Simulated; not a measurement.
# The substitutional impurity Ti_Al in Al2O3 (R-3c) at charge −1, part 2 of 2

Aim: the structure, spin and electronic states of Ti_Al in Al2O3 (R-3c) with charge −1. The model is a cell of 80 host atoms with 1 Al taken out and 1 Ti put in.

Plane-wave PAW DFT, PBEsol; relaxation and single points of a defect supercell at fixed charge in a uniform background.

So far. Step 2 (Geometry, PBEsol): After 80 cycles the residual stands at 0.23, against 1.3 at cycle 41 and a least value of 0.13. The cap of 80 cycles in the input ended the loop.

### 4. Single point

Level of this step: plane-wave PAW DFT, PBEsol; single point of a charged defect supercell on the structure relaxed with PBEsol; PAW set soft_1.

Defect states can disperse in a cell of this size, so the energy is taken again at a 2×2×2 shifted mesh, on the relaxed structure. This run also reports how far each state near the gap is spread.

The sampling is now a 2×2×2 shifted mesh.

qm1.point/input.yaml reads:

```yaml
crystal:
  checkpoint: "../qm1.relax_smeared.run"
  host: checkpoint
total_charge: -1
basis:
  ecutwfc: 420
  xc_grid: 2
hamiltonian:
  xc: pbesol
  pseudopotentials: { kind: paw, paw: { folder: soft_1 }, xc_functional: pbe }
kpoints:
  mp_grid: { grid: [2, 2, 2], shift: [0.5, 0.5, 0.5] }
scf:
  occupations: { method: fermi_dirac, width: 0.01 }
  max_iter: 80
output:
  forces: true
  eigenvalues: true
  charged_corrections:
    epsilon: [3.29, 3.29, 3.26]
    static_epsilon: [9.66, 9.66, 11.75]
    defect_position: [0.426023, 0.426023, 0.426023]
  eigenstates: { localisation: true }
  populations: true
  band_densities: [{ bands: [v1, v1] }, { bands: [c1, c1] }]
  write_density: true
  write_potential: true
  volumetric_format: npy
checkpoint:
  read: "../qm1.relax_smeared.run"
  write: "../qm1.point.run"
  compress: false
  write_wavefunctions: false
  write_every: 100000
```

The run is started by

```console
$ dft run input.yaml --threads 4 --pin off --max-ram 7536MiB --backend cpu --events-out ev --progress --plain --runs-dir out
```

Numbers of over 12 decimals in the logs are rounded to 6 here.

Log:

```text
[...]
Warning: the atoms were moved onto the symmetric positions of the space group found under crystal.symmetry.tolerance 1.0e-5 (fractional; [...]
Warning: checkpoint.read: the run can stay near the saved state's solution: 39 site(s) moved relative to the saved geometry (max |Δs| = 4.232e-6 fractional); [...]
crystal.checkpoint: the structure is that of <dir>, a `relax` run, at its step 6: its result, under pbesol at a charge of -1 e; 80 atoms read, 0 with a starting moment; crystal.structure_sha256 for this input is
[...]
Crystal: 80 atoms, lattice volume = 684.717 Å³
Basis set: ecut = 420 eV, 13355 PW (Γ), exchange–correlation on 144×144×144 points (8 copies of the dense FFT grid, shifted against one another)
Bands: 277, of which v1, the nominal top of the filled ones, is band 197 counted from 1 (196 counted from 0)
Symmetry: 3 space group operations
[...]
k-points: 2 of 8 (time reversal used)
[...]
iter 1 solved again at ethr=3.24e-5 eV; its pass at ethr=3.10e-3 eV (dr2=1.28e-1 eV) is discarded
[...]
SCF iter   9: F=-45765.390936 eV  HF=-45765.390936 eV  |F-HF|=2.75e-9  |Δ(HF+E_count)|=   7.81e-9  Δρ=1.06e-6  dr2=5.19e-9  ethr=2.54e-11  ⟨swp⟩=13.5  Hψ=3450  notcnv=0
SCF 1 converged in 9 iterations: F = -45765.390936 eV  dr2 = 5.19e-9
[...]
SCF converged after 9 iterations
Free energy (F): -45765.390936 eV
[...]
Internal energy: -45765.360188 eV  (E = F + TS)
E sigma→0 (E₀):  -45765.375562 eV
Entropy (-TS):   -0.030748 eV (-0.384 meV/atom)
Fermi energy:    13.947650 eV
[...]
--- Forces (eV/Å), atoms counted from 1 ---
  atom   1  Al    -0.00000000    -0.00000000    -0.00424282
  atom   2  Ti     0.00000000    -0.00000000    -0.01924874
  [... 15 atoms left out ...]
  atom  18  O     -0.00629651     0.00518830    -0.03103085
  [... 1 atom left out ...]
  atom  20  O     -0.03217769    -0.02384196     0.04451328
  [... 4 atoms left out ...]
  atom  25  O      0.00764146     0.00285878    -0.03103085
  atom  26  O     -0.00455890     0.03978768     0.04451328
  [... 6 atoms left out ...]
  atom  33  Al     0.03846792     0.01825735     0.01993914
  [... 13 atoms left out ...]
  atom  47  O     -0.00134495    -0.00804709    -0.03103085
  [... 1 atom left out ...]
  atom  49  O      0.03673659    -0.01594572     0.04451328
  [... 3 atoms left out ...]
  atom  53  Al    -0.03504529     0.02418552     0.01993914
  [... 27 atoms left out ...]
  max |Σ_I F_I| component: 9.90e-7 eV/Å
[...]
F Makov-Payne    = n/a  (the rows are of the electrons' constant alone; dft place-levels tells what screens the charge)
[...]
--- Band table (eV) ---
[...]
--- Löwdin populations: 80 sites ---
  site symbol       q [e]
     0     Al      1.7832
     1     Ti     11.0232
  [... 15 atoms left out ...]
    17      O      6.7734
  [... 1 atom left out ...]
    19      O      6.7719
  [... 4 atoms left out ...]
    24      O      6.7734
    25      O      6.7719
  [... 6 atoms left out ...]
    32     Al      1.7746
  [... 13 atoms left out ...]
    46      O      6.7734
  [... 1 atom left out ...]
    48      O      6.7719
  [... 3 atoms left out ...]
    52     Al      1.7746
  [... 27 atoms left out ...]
  spilling = 0.007872 (of n_electrons = 394.000000)
--- Band densities, each state counted as filled ---
  window                                       electrons  max residual (eV)  cut levels
  bands: [v1, v1]                               2.000000             3.4e-9           0
  bands: [c1, c1]                               2.000000             1.3e-8           0
```

Run time: 22 s. Hardware: 4 threads of AMD EPYC 7R13 (Zen 3), shared host; peak memory 2.3 GiB.

Under PBEsol at a 2×2×2 shifted mesh the largest force component on this structure is 0.04 eV/Å.

From eigenstates.tsv, first k-point; energies on the run's zero. The participation number counts the atoms that a state is spread over, of 80; bands count from 0.

| spin | band | energy (eV) | occupation | participation | largest share on | share |
| --- | --- | --- | --- | --- | --- | --- |
| both | 193 | 7.569 | 2.00 | 18.1 | O18 | 0.12 |
| both | 194 | 7.689 | 2.00 | 30.9 | O20 | 0.06 |
| both | 195 | 7.717 | 2.00 | 24.7 | O20 | 0.08 |
| both | 196 | 13.918 | 1.91 | 3.2 | Ti2 | 0.56 |
| both | 197 | 13.949 | 0.95 | 1.8 | Ti2 | 0.74 |
| both | 198 | 13.956 | 0.59 | 1.8 | Ti2 | 0.74 |
| both | 199 | 14.084 | 0.00 | 25.6 | Ti2 | 0.17 |
| both | 200 | 15.517 | 0.00 | 78.2 | O16 | 0.02 |
| both | 201 | 16.132 | 0.00 | 2.8 | Ti2 | 0.59 |
| both | 202 | 16.145 | 0.00 | 2.7 | Ti2 | 0.60 |
| both | 203 | 16.521 | 0.00 | 65.4 | Al12 | 0.02 |

Löwdin populations of the atoms near the centre, and their excess over far atoms of the same element, which can also hold differences between inequivalent host sites (the log counts sites from 0):

| atom | distance from the centre (Å) | electrons | excess |
| --- | --- | --- | --- |
| Ti2 | 0.05 | 11.023 | - |
| O20 | 2.03 | 6.772 | -0.007 |
| O49 | 2.03 | 6.772 | -0.007 |
| O26 | 2.04 | 6.772 | -0.007 |
| O18 | 2.07 | 6.773 | -0.005 |
| O25 | 2.07 | 6.773 | -0.005 |
| O47 | 2.07 | 6.773 | -0.005 |
| Al1 | 2.61 | 1.783 | 0.028 |

Electrostatic potential energy in the ac plane at fractional y = 0.426, through the centre, with atoms of Ti and O and Al within 0.45 Å of it. With pseudopotentials it is smooth inside the atoms' cores, unlike the true potential.

Ten even steps from '0' (-25 eV) to '9' (14 eV), each cell a mean:
```
89999999865875699999999746865
58999988875799579999988866997
47999887887578558999887885687
47899876678755458999866788655
78999975567887778999865568877
58999987556885479999976557874
03899964567884016999976667871
11589960048998302789950268996
76788984017999966788971018999
99988898658999999888896327999
99999999887789999998998867899
99999999862136999999998755568
89999999861000589999999746865
58999988872000069999988866997
47999987887200038999887885687
46899876678742147999866788655
78899875557887778999865568877
58999987556887689999976557874
03899986667884026999976677871
10589972048997202799950168996
76788984005999844788971018999
99988898524899999888997327999
99999999876789999999999867899
99999999864557999999998755568
```
Columns run along a (10.3 Å; values clipped at the 3rd and 97th percentile), rows up along c (10.3 Å). Atoms in or near the plane, at fractional coordinates: Ti at (0.43, 0.43), O at (0.03, 0.22), O at (0.28, 0.13), Al at (0.43, 0.93), O at (0.03, 0.72), O at (0.26, 0.64), Al at (0.93, 0.43), O at (0.53, 0.21), O at (0.78, 0.12), Al at (0.93, 0.93), O at (0.53, 0.72), O at (0.78, 0.62).

Valence density in the ac plane at fractional y = 0.426, through the centre, with atoms of Ti and O and Al within 0.45 Å of it. It is the smooth field of the valence electrons, not physical close to the nuclei.

Values in units of 1e0 e/Å³, 13 rows by 16 columns, each cell a mean:
```
0.2 0.1 0.1 0.4 0.5 0.2 0.1 0.1 0.2 0.1 0.1 0.4 0.4 0.2 0.1 0.1
0.2 0.2 0.1 0.3 0.6 0.4 0.2 0.1 0.2 0.2 0.1 0.3 0.7 0.4 0.2 0.1
0.4 0.1 0.1 0.2 0.3 0.2 0.3 0.7 0.4 0.1 0.1 0.2 0.2 0.2 0.3 0.7
2.7 0.6 0.2 1.0 1.6 0.4 0.3 1.7 2.7 0.6 0.2 0.6 1.1 0.4 0.3 1.8
1.5 0.9 0.2 0.7 2.9 1.6 0.2 0.4 1.5 0.9 0.2 0.6 3.2 2.2 0.3 0.4
0.1 0.2 0.1 0.1 0.4 0.7 0.3 0.1 0.1 0.2 0.1 0.1 0.6 1.3 0.5 0.1
0.1 0.1 0.1 0.3 0.2 1.2 4.3 1.8 0.1 0.1 0.1 0.3 0.2 0.2 0.2 0.1
0.2 0.2 0.2 0.5 0.6 0.7 6.1 8.0 1.1 0.1 0.1 0.5 0.7 0.3 0.1 0.1
0.2 0.1 0.1 0.2 0.4 0.3 0.5 1.6 0.8 0.1 0.1 0.2 0.4 0.3 0.3 0.3
1.3 0.2 0.1 0.3 0.4 0.2 0.3 1.1 1.0 0.2 0.1 0.3 0.4 0.2 0.4 1.4
3.0 1.0 0.2 0.8 2.6 1.1 0.3 1.2 3.2 1.1 0.2 0.7 2.5 1.1 0.2 1.1
0.4 0.5 0.2 0.3 1.8 2.3 0.4 0.1 0.6 0.7 0.2 0.3 1.9 2.3 0.5 0.1
0.1 0.1 0.1 0.2 0.2 0.5 0.3 0.1 0.1 0.1 0.1 0.1 0.2 0.5 0.4 0.1
```
Columns run along a (10.3 Å), rows up along c (10.3 Å). Atoms in or near the plane, at fractional coordinates: Ti at (0.43, 0.43), O at (0.03, 0.22), O at (0.28, 0.13), Al at (0.43, 0.93), O at (0.03, 0.72), O at (0.26, 0.64), Al at (0.93, 0.43), O at (0.53, 0.21), O at (0.78, 0.12), Al at (0.93, 0.93), O at (0.53, 0.72), O at (0.78, 0.62).

### 5. What came out

```yaml
charge: −1
total_moment: none, the run has no spin polarisation
energy_over_the_lowest_state_of_this_charge_uncorrected: 0.79 eV
energy_gained_in_the_first_finished_relaxation_of_this_state_as_set_up: 2.48 eV, from the randomly displaced start
largest_displacement_from_the_ideal_sites: 0.18 Å
neighbours_of_ti2: O 2.01, O 2.01, O 2.01, O 2.11, O 2.11, O 2.11 Å
correction_by_place_levels_image_charge_and_alignment_pbesol: 0.07 eV
move_of_ti2_off_its_site: 0.05 Å
states_at_the_filling_edge: filled in part
```

What this shows: At charge −1 the cell relaxes by 2.48 eV from its start (a figure that depends in part on that start) in its first finished relaxation; after the last one (PBEsol) atoms stand up to 0.18 Å from the ideal sites. place-levels (PBEsol) holds charge −1 at 2 μB (lowest) and 0 μB (0.78 eV over the lowest), and puts (0/−1) at 5.37 eV above the valence top, with a gap of 6.04 eV. Another run of this charge, with another spin or start, lies 0.79 eV lower under PBEsol at a 2×2×2 shifted mesh, so this is not the ground state. The energy fell by 2.477 eV from the randomly displaced start; against the sites as typed, O20 ends farthest off, by 0.18 Å, once the mean shift is taken out. Under PBEsol at a 2×2×2 shifted mesh, some levels at the filling edge are filled in part, under a smearing of 0.01 eV. Fixed occupations did not converge here, and a width of 0.01 eV did. What this leaves open: PBEsol makes the gap too small and tends to spread out bound carriers.

[Logs are printed without paths, hosts, clocks, repeated set-up lines and the standing remarks that a program may print on its own settings, such as how far it seeks lower states.]

[Hosts, paths, dates, database ids (printed as entryN), source tags and the programs' standing remarks are cut or masked in the printed files.]

[A defect's name tells the site on which it was built; relaxed atoms can leave that site.]

[For some hosts the program warned that the k-mesh of the response run may be too coarse for force constants and the static dielectric constant; such warnings are not shown here.]
